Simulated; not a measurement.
# Sn_Mg in MgF2 (P4_2/mnm), charge −1

How does the lattice of MgF2 (P4_2/mnm) respond to Sn_Mg at charge −1, and which states lie at the filling edge? The model is a cell of 72 host atoms with 1 Mg taken out and 1 Sn put in.

Program: an electronic-structure code. Level of theory: plane-wave PAW DFT, PBEsol; relaxation and single points of a defect supercell at fixed charge in a uniform background. Results are calculated unless marked as measured.

## 1. Starting point

The cell holds 72 atoms: 23 Mg, 48 F and 1 Sn. Its edges and angles: a = 9.279 Å, b = 9.279 Å, c = 9.191 Å, α = 90.0°, β = 90.0°, γ = 90.0°. It derives from MgF2 (space group P4_2/mnm). Nearest the centre at fractional (0.500, 0.500, 0.667): Sn68 at 0.00 Å, F15 at 1.99 Å, F71 at 1.99 Å, F28 at 2.00 Å, F54 at 2.00 Å, F34 at 2.00 Å, F48 at 2.00 Å, Mg62 at 3.06 Å. The cell carries charge −1.

As a file:

```xyz
72
Lattice="9.2787 0.0000 0.0000 0.0000 9.2787 0.0000 0.0000 0.0000 9.1909" Properties=species:S:1:pos:R:3 pbc="T T T"
Mg    2.3197    2.3197    1.5318
Mg    0.0000    0.0000    0.0000
F     3.2315    3.2315    0.0000
F     3.7276    0.9118    1.5318
F     1.4079    1.4079    0.0000
F     0.9118    3.7276    1.5318
Mg    2.3197    2.3197    4.5955
Mg    0.0000    0.0000    3.0636
F     3.2315    3.2315    3.0636
F     3.7276    0.9118    4.5955
F     1.4079    1.4079    3.0636
F     0.9118    3.7276    4.5955
Mg    2.3197    2.3197    7.6591
Mg    0.0000    0.0000    6.1273
F     3.2315    3.2315    6.1273
F     3.7276    0.9118    7.6591
F     1.4079    1.4079    6.1273
F     0.9118    3.7276    7.6591
Mg    2.3197    6.9591    1.5318
Mg    0.0000    4.6394    0.0000
F     3.2315    7.8709    0.0000
F     3.7276    5.5512    1.5318
F     1.4079    6.0472    0.0000
F     0.9118    8.3669    1.5318
Mg    2.3197    6.9591    4.5955
Mg    0.0000    4.6394    3.0636
F     3.2315    7.8709    3.0636
F     3.7276    5.5512    4.5955
F     1.4079    6.0472    3.0636
F     0.9118    8.3669    4.5955
Mg    2.3197    6.9591    7.6591
Mg    0.0000    4.6394    6.1273
F     3.2315    7.8709    6.1273
F     3.7276    5.5512    7.6591
F     1.4079    6.0472    6.1273
F     0.9118    8.3669    7.6591
Mg    6.9591    2.3197    1.5318
Mg    4.6394    0.0000    0.0000
F     7.8709    3.2315    0.0000
F     8.3669    0.9118    1.5318
F     6.0472    1.4079    0.0000
F     5.5512    3.7276    1.5318
Mg    6.9591    2.3197    4.5955
Mg    4.6394    0.0000    3.0636
F     7.8709    3.2315    3.0636
F     8.3669    0.9118    4.5955
F     6.0472    1.4079    3.0636
F     5.5512    3.7276    4.5955
Mg    6.9591    2.3197    7.6591
Mg    4.6394    0.0000    6.1273
F     7.8709    3.2315    6.1273
F     8.3669    0.9118    7.6591
F     6.0472    1.4079    6.1273
F     5.5512    3.7276    7.6591
Mg    6.9591    6.9591    1.5318
Mg    4.6394    4.6394    0.0000
F     7.8709    7.8709    0.0000
F     8.3669    5.5512    1.5318
F     6.0472    6.0472    0.0000
F     5.5512    8.3669    1.5318
Mg    6.9591    6.9591    4.5955
Mg    4.6394    4.6394    3.0636
F     7.8709    7.8709    3.0636
F     8.3669    5.5512    4.5955
F     6.0472    6.0472    3.0636
F     5.5512    8.3669    4.5955
Mg    6.9591    6.9591    7.6591
Sn    4.6394    4.6394    6.1273
F     7.8709    7.8709    6.1273
F     8.3669    5.5512    7.6591
F     6.0472    6.0472    6.1273
F     5.5512    8.3669    7.6591
```

Screening for the image-charge correction: ε∞ = (2.03, 2.03, 2.06), ε0 = (5.73, 5.73, 4.84), from a response run on this crystal (DFPT, PBEsol) at that run's own cell.

The cell's shortest repeat is 9.2 Å.

Spin is on, and the cell's moment is fixed at 1 μB.

## 2. Geometry, PBEsol

Each atom starts 0.05 Å or so off its site in a random direction: a symmetric start keeps its symmetry, and would miss off-centre moves and Jahn–Teller distortions. Forces are taken at one point at (¼, ¼, ¼). The cell holds 1 electron more than the neutral one, with a uniform background that keeps it neutral on the whole. The electron count is odd, so at least one spin is unpaired; this run locks the moment at 1 μB.

qm1_M1.relax/input.yaml reads:

```yaml
crystal:
  lattice:
    - [4.63936861, 0.0, 0.0]
    - [0.0, 4.63936861, 0.0]
    - [0.0, 0.0, 3.06364118]
  atoms:
    - { symbol: Mg, position: [0.5, 0.5, 0.5] }
    - { symbol: Mg, position: [0.0, 0.0, 0.0] }
    - { symbol: F, position: [0.69653738, 0.69653738, 0.0] }
    - { symbol: F, position: [0.80346262, 0.19653738, 0.5] }
    - { symbol: F, position: [0.30346262, 0.30346262, 0.0] }
    - { symbol: F, position: [0.19653738, 0.80346262, 0.5] }
  supercell: [2, 2, 3]
  defects: [{ substitution: { at: 67, symbol: Sn } }]
total_charge: -1
basis:
  ecutwfc: 420
  xc_grid: 2
hamiltonian:
  xc: pbesol
  pseudopotentials: { kind: paw, paw: { folder: soft_1 }, xc_functional: pbe }
kpoints:
  mp_grid: { grid: [1, 1, 1], shift: [0.25, 0.25, 0.25] }
magnetization:
  spin_polarized: true
  initial_magnetization: 1
  spin_locking: { lock_magnetization: hard }
scf:
  occupations: { method: fixed }
  max_iter: 80
output:
  forces: true
  charged_corrections: { epsilon: [2.03, 2.03, 2.06], static_epsilon: [5.73, 5.73, 4.84] }
relax:
  f_tol: 0.02
  max_steps: 80
  random_displacement: { amplitude: 0.05, seed: 8217 }
checkpoint:
  write: "../qm1_M1.relax.run"
  compress: false
  write_wavefunctions: true
  write_every: 100000
```

Command:

```sh
$ dft run input.yaml --threads 8 --pin off --max-ram 15073MiB --backend cpu --events-out ev --progress --plain --runs-dir out
```

Numbers of over 12 decimals in the logs are rounded to 6 here.

The program printed:

```text
[... repeated set-up lines and file paths are left out, and long positions are rounded to six places ...]
Engine: dft, x86_64-unknown-linux-gnu
Pseudopotentials: kind: paw
Pseudopotential: Mg, paw, valence charge 10, recommended cutoff 420 eV (normal), soft_1/Mg.paw
Pseudopotential: F, paw, valence charge 7, recommended cutoff 420 eV (normal), soft_1/F.paw
Pseudopotential: Sn, paw, valence charge 14, recommended cutoff 420 eV (normal), soft_1/Sn.paw
Functional definition: PBEsol
  exchange = pbesol_x
  correlation = pbesol_c
Crystal: 72 atoms, lattice volume = 791.292 Å³
Basis set: ecut = 420 eV, 15483 PW (Γ), exchange–correlation on 128×128×128 points (8 copies of the dense FFT grid, shifted against one another)
Bands: 363, of which v1, the nominal top of the filled ones, is band 291 counted from 1 (290 counted from 0)
Symmetry: 1 space group operations
k-points: 1
Non-local potential: Mg, projectors of the file, l = 0: 3, l = 1: 2, l = 2: 1
Non-local potential: F, projectors of the file, l = 0: 2, l = 1: 2, l = 2: 1
Non-local potential: Sn, projectors of the file, l = 0: 2, l = 1: 2, l = 2: 2, l = 3: 1
PAW form: soft (Blöchl's): semilocal exchange-correlation on the pseudo side does not see the compensation charge
PAW frozen core: Mg, regenerated for the run's functional, and the local potential with it (the file was generated under x = pbe(κ = 0.804, μ = 0.219515), c = pbe(β = 0.066725))
PAW frozen core: F, regenerated for the run's functional, and the local potential with it (the file was generated under x = pbe(κ = 0.804, μ = 0.219515), c = pbe(β = 0.066725))
PAW frozen core: Sn, regenerated for the run's functional, and the local potential with it (the file was generated under x = pbe(κ = 0.804, μ = 0.219515), c = pbe(β = 0.066725))
PAW one-centre angular grid: Mg, 110 points (default); XC on 64 Gauss nodes
PAW one-centre angular grid: F, 110 points (default); XC on 64 Gauss nodes
PAW one-centre angular grid: Sn, 590 points (default); XC on 64 Gauss nodes
Initial density: superposition of atomic densities (chi_scale 0.1, normalization cell, long waves kept (reshape's long-wave potential 0.13 eV rms))
Starting moments: Σ|m| = 1 μB on 72 of 72 sites
Initial wavefunctions: pseudopotential atomic-orbital guess
Functional: x = pbesol(κ = 0.804, μ = 0.123457), c = pbesol(β = 0.046)
SCF iter   1: F=—  HF=-88474.989431 eV  |F-HF|=—  |Δ(HF+E_count)|=         —  Δρ=5.89e-2 (↑5.77e-2 ↓5.89e-2)  dr2=7.35e1  dr2_m=1.31e-2  M=1.000 μB ∫|m|=1.002 μB  β_m=0.30  ethr=3.10e-3  ⟨swp⟩=5.0  Hψ=2158  notcnv=0  defer=140
preconditioner: auto → Resta (q_TF=auto, 2.591 Å⁻¹)  ε∞=3.7  [insulator: Δε(μ)=0.823 eV  Ē_g=13.787 eV  n_scr=250 (ndim 8)  ℏωp=22.5 eV  f_vac=0.003  ε∞_Penn≈3.7]
spin=Collinear: Resta preconditioning applied to the charge; magnetization (m = ρ↑ − ρ↓) channel mixes plain (no charge-response kernel on spin).
SCF iter   2: F=—  HF=-88457.782724 eV  |F-HF|=—  |Δ(HF+E_count)|=    1.72e1  Δρ=3.41e-2 (↑3.29e-2 ↓3.41e-2)  dr2=2.84e1  dr2_m=7.46e-3  M=1.000 μB ∫|m|=1.004 μB  β_m=0.49  ethr=3.10e-3  ⟨swp⟩=2.0  Hψ=1299  notcnv=0  defer=134
SCF iter   3: F=—  HF=-88449.853567 eV  |F-HF|=—  |Δ(HF+E_count)|=    7.93e0  Δρ=1.03e-2 (↑9.88e-3 ↓1.03e-2)  dr2=3.84e0  dr2_m=1.18e-3  M=1.000 μB ∫|m|=1.013 μB  β_m=0.65  ethr=3.10e-3  ⟨swp⟩=3.0  Hψ=1325  notcnv=0  defer=141
SCF iter   4: F=—  HF=-88448.835535 eV  |F-HF|=—  |Δ(HF+E_count)|=    1.02e0  Δρ=2.28e-3 (↑2.21e-3 ↓2.28e-3)  dr2=2.02e-1  dr2_m=5.92e-5  M=1.000 μB ∫|m|=1.023 μB  β_m=0.73  ethr=6.61e-4  ⟨swp⟩=3.0  Hψ=1326  notcnv=0  defer=138
SCF iter   5: F=—  HF=-88448.822200 eV  |F-HF|=—  |Δ(HF+E_count)|=   1.33e-2  Δρ=8.32e-4 (↑8.20e-4 ↓8.32e-4)  dr2=1.64e-2  dr2_m=6.77e-6  M=1.000 μB ∫|m|=1.024 μB  β_m=0.86  ethr=3.48e-5  ⟨swp⟩=2.5  Hψ=1031  notcnv=0  defer=141
SCF iter   6: F=—  HF=-88448.834572 eV  |F-HF|=—  |Δ(HF+E_count)|=   1.24e-2  Δρ=5.52e-4 (↑5.47e-4 ↓5.52e-4)  dr2=5.45e-3  dr2_m=1.83e-6  M=1.000 μB ∫|m|=1.024 μB  β_m=0.73  ethr=2.82e-6  ⟨swp⟩=2.5  Hψ=994  notcnv=0  defer=141
SCF iter   7: F=—  HF=-88448.835613 eV  |F-HF|=—  |Δ(HF+E_count)|=   1.04e-3  Δρ=9.24e-5 (↑9.24e-5 ↓8.97e-5)  dr2=1.92e-4  dr2_m=1.55e-7  M=1.000 μB ∫|m|=1.024 μB  β_m=0.86  ethr=9.37e-7  ⟨swp⟩=2.0  Hψ=1127  notcnv=0  defer=141
SCF iter   8: F=—  HF=-88448.835919 eV  |F-HF|=—  |Δ(HF+E_count)|=   3.05e-4  Δρ=2.68e-5 (↑2.68e-5 ↓2.62e-5)  dr2=1.47e-5  dr2_m=1.68e-8  M=1.000 μB ∫|m|=1.024 μB  β_m=0.82  ethr=3.30e-8  ⟨swp⟩=2.0  Hψ=989  notcnv=0  defer=141
SCF iter   9: F=-88448.835926 eV  HF=-88448.835926 eV  |F-HF|=5.20e-8  |Δ(HF+E_count)|=   6.92e-6  Δρ=1.14e-5 (↑1.14e-5 ↓1.11e-5)  dr2=2.54e-6  dr2_m=2.29e-9  M=1.000 μB ∫|m|=1.024 μB  ethr=1.72e-9  ⟨swp⟩=4.0  Hψ=2020  notcnv=0
SCF 1 converged in 9 iterations: F = -88448.835926 eV  dr2 = 2.54e-6
  greatest PAW one-centre occupation: 1.000 electrons in one spin orbital (limit 2), on the Mg atom at site 66 (counted from 0), in its partial waves of l = 0
relax step   1: F+E_penalty+E_count = -88448.83592551 eV  Δ(F+E_penalty+E_count) = +0.000e0 eV  max|allowed force component| = 4.235e0 eV/Å  Δτ_max = 0.0000 Å  (9 SCF iters, dr2 threshold 1.00e-5 eV, accepted)
[... the SCF cycles and remarks between the steps are left out from here to the last step ...]
relax step   2: F+E_penalty+E_count = -88452.06207323 eV  Δ(F+E_penalty+E_count) = -3.226e0 eV  max|allowed force component| = 1.818e0 eV/Å  Δτ_max = 0.1851 Å  (6 SCF iters, dr2 threshold 1.00e-4 eV, accepted)
relax step   3: F+E_penalty+E_count = -88453.20745391 eV  Δ(F+E_penalty+E_count) = -1.145e0 eV  max|allowed force component| = 2.780e-1 eV/Å  Δτ_max = 0.1894 Å  (19 SCF iters, dr2 threshold 1.00e-4 eV, accepted)
relax step   4: F+E_penalty+E_count = -88453.45857388 eV  Δ(F+E_penalty+E_count) = -2.511e-1 eV  max|allowed force component| = 5.018e-1 eV/Å  Δτ_max = 0.2000 Å  (9 SCF iters, dr2 threshold 4.83e-6 eV, accepted)
relax step   5: F+E_penalty+E_count = -88453.43990740 eV  Δ(F+E_penalty+E_count) = +1.867e-2 eV  max|allowed force component| = 5.768e-1 eV/Å  Δτ_max = 0.1952 Å  (6 SCF iters, dr2 threshold 1.57e-5 eV, rejected (line search))
relax step   6: F+E_penalty+E_count = -88453.62381026 eV  Δ(F+E_penalty+E_count) = -1.652e-1 eV  max|allowed force component| = 1.017e-1 eV/Å  Δτ_max = 0.0922 Å  (8 SCF iters, accepted)
relax step   7: F+E_penalty+E_count = -88453.63674159 eV  Δ(F+E_penalty+E_count) = -1.293e-2 eV  max|allowed force component| = 1.066e-1 eV/Å  Δτ_max = 0.1000 Å  (7 SCF iters, dr2 threshold 6.46e-7 eV, accepted)
relax step   8: F+E_penalty+E_count = -88453.64691159 eV  Δ(F+E_penalty+E_count) = -1.017e-2 eV  max|allowed force component| = 2.236e-2 eV/Å  Δτ_max = 0.0400 Å  (6 SCF iters, dr2 threshold 7.10e-7 eV, accepted)
relax step   9: F+E_penalty+E_count = -88453.64788810 eV  Δ(F+E_penalty+E_count) = -9.765e-4 eV  max|allowed force component| = 1.950e-2 eV/Å  Δτ_max = 0.0101 Å  (5 SCF iters, accepted)
relax step  10: F+E_penalty+E_count = -88453.64852790 eV  Δ(F+E_penalty+E_count) = -6.398e-4 eV  max|allowed force component| = 1.041e-2 eV/Å  Δτ_max = 0.0182 Å  (6 SCF iters, accepted)
SCF iter   1: F=—  HF=-88453.647231 eV  |F-HF|=—  |Δ(HF+E_count)|=         —  Δρ=3.20e-4 (↑3.20e-4 ↓2.89e-4)  dr2=1.18e-3  dr2_m=5.70e-5  M=1.000 μB ∫|m|=1.029 μB  β_m=0.30  ethr=1.76e-6  ⟨swp⟩=5.0  Hψ=1374  notcnv=0  defer=141
SCF iter   2: F=—  HF=-88453.647126 eV  |F-HF|=—  |Δ(HF+E_count)|=   1.04e-4  Δρ=2.19e-4 (↑2.19e-4 ↓2.00e-4)  dr2=5.64e-4  dr2_m=2.87e-5  M=1.000 μB ∫|m|=1.029 μB  β_m=0.62  ethr=2.03e-7  ⟨swp⟩=2.0  Hψ=785  notcnv=0  defer=135
SCF iter   3: F=—  HF=-88453.647069 eV  |F-HF|=—  |Δ(HF+E_count)|=   5.70e-5  Δρ=3.07e-5 (↑3.07e-5 ↓2.78e-5)  dr2=2.02e-5  dr2_m=2.37e-7  M=1.000 μB ∫|m|=1.029 μB  β_m=0.61  ethr=9.70e-8  ⟨swp⟩=2.0  Hψ=1093  notcnv=0  defer=132
SCF iter   4: F=—  HF=-88453.648925 eV  |F-HF|=—  |Δ(HF+E_count)|=   1.86e-3  Δρ=1.10e-5 (↑1.10e-5 ↓1.00e-5)  dr2=2.42e-6  dr2_m=2.23e-8  M=1.000 μB ∫|m|=1.029 μB  β_m=0.71  ethr=3.48e-9  ⟨swp⟩=2.0  Hψ=995  notcnv=0  defer=132
SCF iter   5: F=—  HF=-88453.648926 eV  |F-HF|=—  |Δ(HF+E_count)|=   4.00e-7  Δρ=2.55e-6 (↑2.50e-6 ↓2.55e-6)  dr2=1.86e-7  dr2_m=4.57e-9  M=1.000 μB ∫|m|=1.029 μB  β_m=0.83  ethr=4.16e-10  ⟨swp⟩=2.0  Hψ=1013  notcnv=0  defer=132
SCF iter   6: F=-88453.648926 eV  HF=-88453.648926 eV  |F-HF|=1.26e-8  |Δ(HF+E_count)|=   1.02e-7  Δρ=1.25e-6 (↑1.25e-6 ↓1.18e-6)  dr2=2.78e-8  dr2_m=4.67e-10  M=1.000 μB ∫|m|=1.029 μB  ethr=1.72e-11  ⟨swp⟩=4.0  Hψ=1889  notcnv=0
SCF 11 converged in 6 iterations: F = -88453.648926 eV  dr2 = 2.78e-8
relax step  11: F+E_penalty+E_count = -88453.64892596 eV  Δ(F+E_penalty+E_count) = -3.981e-4 eV  max|allowed force component| = 9.132e-3 eV/Å  Δτ_max = 0.0167 Å  (6 SCF iters, accepted)
NSCF: frozen V_eff on 1 k-points
the band table was solved once a step of the walk had ended and its energy, with any forces and stress, was formed, with the checks that follow a solve (3022 applications of the Hamiltonian). They found nothing against the state; [...]
SCF converged after 6 iterations
Stability checked in part: among states of this total moment the steps that led to this state did not find it unstable. No probe was made; neither looks for a lower state of another moment (fixed_total_moment; see scf.lower_state_search)
Magnetization: 1.0000 μB (291.0000 up, 290.0000 down)
Absolute magnetization: 1.0355 μB (∫|ρ↑−ρ↓|, with the PAW one-centre terms)
Spin contamination: 0.0020 ħ² per cell (⟨S²⟩ above its minimum at these occupations)
Per-site moments (μB) at R_I (Å): [(0.00019301, 0.806982), (9.213281949974398e-5, 0.813106), (0.000632561, 0.806982), [... 69 left out ...]
Free energy (F): -88453.648926 eV
Harris-Foulkes:  -88453.648926 eV  (|F-HF|=1.26e-8)
Internal energy: -88453.648926 eV  (E = F + TS)
E sigma→0 (E₀):  -88453.648926 eV
Fermi energy:    9.140761 (↑ 9.140761, ↓ 5.440091) eV
--- Per-component energies (eV) ---
  E_band       = -9534.858756
  E_kinetic    = 11369.909148
  E_local      = -65681.223083  (includes V_loc(G=0)·N_el)
  E_nonlocal   = 8844.913756
  E_hartree    = 23171.944038
  E_xc         = -4418.530485
  E_vxc        = -5626.668488  (∫ρ·V_xc dr)
  E_paw        = -20478.109458  (= ΣΔE_a)
  E_vpaw       = -4785.712538  (= ΣTr[D̂ρ^β])
  E_aug_tail   = 0.029375  (compensation charges beyond the density's cutoff)
  E_ewald      = -41266.258138
  E_core_change = 3.675921  (= ΣΔE_core)
  E_smearing   = -0.000000  (= −TS)
  E_closure    = 0.000000  (closes the sum)
  E_deformation_potential = -13.084399  (in the stress; not in F)
  Σ components = -88453.648926   (vs F -88453.648926, Δ=0.00e0)
--- Forces (eV/Å), atoms counted from 1 ---
  atom   1  Mg     0.00068315     0.00554763    -0.00167336
  atom   2  Mg     0.00000115    -0.00098290     0.00253210
  [... 12 atoms left out ...]
  atom  15  F     -0.00094295     0.00270890     0.00273251
  [... 12 atoms left out ...]
  atom  28  F     -0.00397414     0.00528789    -0.00691418
  [... 5 atoms left out ...]
  atom  34  F     -0.00219475    -0.00375175    -0.00653637
  atom  35  F      0.00191546    -0.00130802     0.00201010
  [... 12 atoms left out ...]
  atom  48  F      0.00183887     0.00447758     0.00653272
  [... 5 atoms left out ...]
  atom  54  F      0.00419901    -0.00584807     0.00913252
  [... 1 atom left out ...]
  atom  56  Mg     0.00441654     0.00246696    -0.00663549
  [... 5 atoms left out ...]
  atom  62  Mg    -0.00449156    -0.00365585     0.00474421
  [... 5 atoms left out ...]
  atom  68  Sn     0.00004752     0.00188060    -0.00331649
  [... 2 atoms left out ...]
  atom  71  F      0.00051634    -0.00458414    -0.00183625
  [... 1 atom left out ...]
  max |Σ_I F_I| component: 1.62e-5 eV/Å
--- Charged-cell corrections in eV (Makov–Payne, q = -1.000 e, ε = [5.730, 5.730, 4.840]) ---
  F (periodic)     = -88453.648926  (uncorrected; the corrections below are reported, never added to it)
  E_corr1          = +0.406973  (monopole, q²α_M/2ε̄L, of the cell on which ε is isotropic)
  F Makov-Payne    = -88453.241953  (F + E_corr1; no measured alignment; for a localised charge, not one spread in a band: unchecked)
  no potential alignment in this run, which stands beside a crystal: run the host's input off dft write-host-input, and read the two finished runs by dft place-levels (neither reads a slab, a wire or a sheet, whose cell leaves a vacuum)
--- Band table (eV) ---
  k-point 0 ↑: bands = ["-68.1624", "-68.1293", "-68.1056", "-68.1045", [... 355 left out ...] "18.0635", "18.0914", "18.1215", "18.1882"]
  k-point 0 ↓: bands = ["-68.1623", "-68.1281", "-68.1051", "-68.1041", [... 355 left out ...] "18.0865", "18.1076", "18.1590", "18.2155"]
--- Relaxed structure (11 steps of the walk, 10 accepted, 0 SCFs on fresh bases) ---
  F+E_penalty+E_count = -88453.64892596 eV   max|allowed force component| = 9.132e-3 eV/Å
  atoms:
    - { symbol: Mg, position: [0.248815, 0.251340, 0.168655] }
    - { symbol: Mg, position: [-0.001969, -3.8852667360139013e-5, 0.000939] }
    [... 12 atoms left out ...]
    - { symbol: F, position: [0.349767, 0.305187, 0.671473] }
    [... 12 atoms left out ...]
    - { symbol: F, position: [0.413733, 0.639431, 0.449424] }
    [... 5 atoms left out ...]
    - { symbol: F, position: [0.399685, 0.617215, 0.872687] }
    - { symbol: F, position: [0.146919, 0.657906, 0.666801] }
    [... 12 atoms left out ...]
    - { symbol: F, position: [0.600510, 0.382796, 0.460418] }
    [... 5 atoms left out ...]
    - { symbol: F, position: [0.586601, 0.360579, 0.883366] }
    [... 1 atom left out ...]
    - { symbol: Mg, position: [0.499402, 0.497138, 0.008554] }
    [... 5 atoms left out ...]
    - { symbol: Mg, position: [0.500877, 0.502720, 0.324368] }
    [... 5 atoms left out ...]
    - { symbol: Sn, position: [0.499761, 0.500029, 0.666484] }
    [... 2 atoms left out ...]
    - { symbol: F, position: [0.650556, 0.694439, 0.661322] }
    [... 1 atom left out ...]
```

Run time: 90 s. Hardware: 8 threads of Intel Xeon at 2.60GHz (Ice Lake), shared host; peak memory 3.4 GiB; 11 min of CPU time.

The steps of the relaxation:

| step | energy less that of the first step (eV) | largest force component (eV/Å) |
| --- | --- | --- |
| 1 | 0.0000 | 4.2353 |
| 2 | -3.2261 | 1.8184 |
| 3 | -4.3715 | 0.2780 |
| 4 | -4.6226 | 0.5018 |
| 5 | -4.6040 | 0.5768 |
| 6 | -4.7879 | 0.1017 |
| 7 | -4.8008 | 0.1066 |
| 8 | -4.8110 | 0.0224 |
| 9 | -4.8120 | 0.0195 |
| 10 | -4.8126 | 0.0104 |
| 11 | -4.8130 | 0.0091 |

Relaxation step 5 was tried and not accepted.

The atoms that moved most (Å, from the sites as typed, ahead of the random displacement, the mean shift of all atoms taken out):

| atom | dx | dy | dz | length |
| --- | --- | --- | --- | --- |
| F28 | 0.110 | 0.383 | -0.463 | 0.610 |
| F54 | -0.109 | -0.381 | 0.462 | 0.609 |
| F34 | -0.020 | 0.177 | 0.364 | 0.405 |
| F48 | 0.020 | -0.175 | -0.361 | 0.402 |
| F15 | 0.013 | -0.399 | 0.046 | 0.402 |
| F71 | -0.012 | 0.397 | -0.047 | 0.400 |
| F27 | -0.139 | 0.180 | -0.070 | 0.238 |
| F41 | 0.139 | -0.180 | 0.070 | 0.238 |

The largest force component ends at 0.0091 eV/Å, within the tolerance of 0.02 eV/Å. The energy fell by 4.81 eV, counted from the randomly displaced start.

Neighbours of Sn68 at the end:

| atom | distance (Å) |
| --- | --- |
| F15 | 2.282 |
| F71 | 2.283 |
| F34 | 2.374 |
| F48 | 2.376 |
| F28 | 2.508 |
| F54 | 2.509 |
| Mg56 | 3.144 |
| Mg62 | 3.144 |

[end of part 1 of 2]

[Logs are printed without paths, hosts, clocks, repeated set-up lines and the standing remarks that a program may print on its own settings, such as how far it seeks lower states.]

[Hosts, paths, dates, database ids (printed as entryN), source tags and the programs' standing remarks are cut or masked in the printed files.]

[A defect's name tells the site on which it was built; relaxed atoms can leave that site.]

[For some hosts the program warned that the k-mesh of the response run may be too coarse for force constants and the static dielectric constant; such warnings are not shown here.]
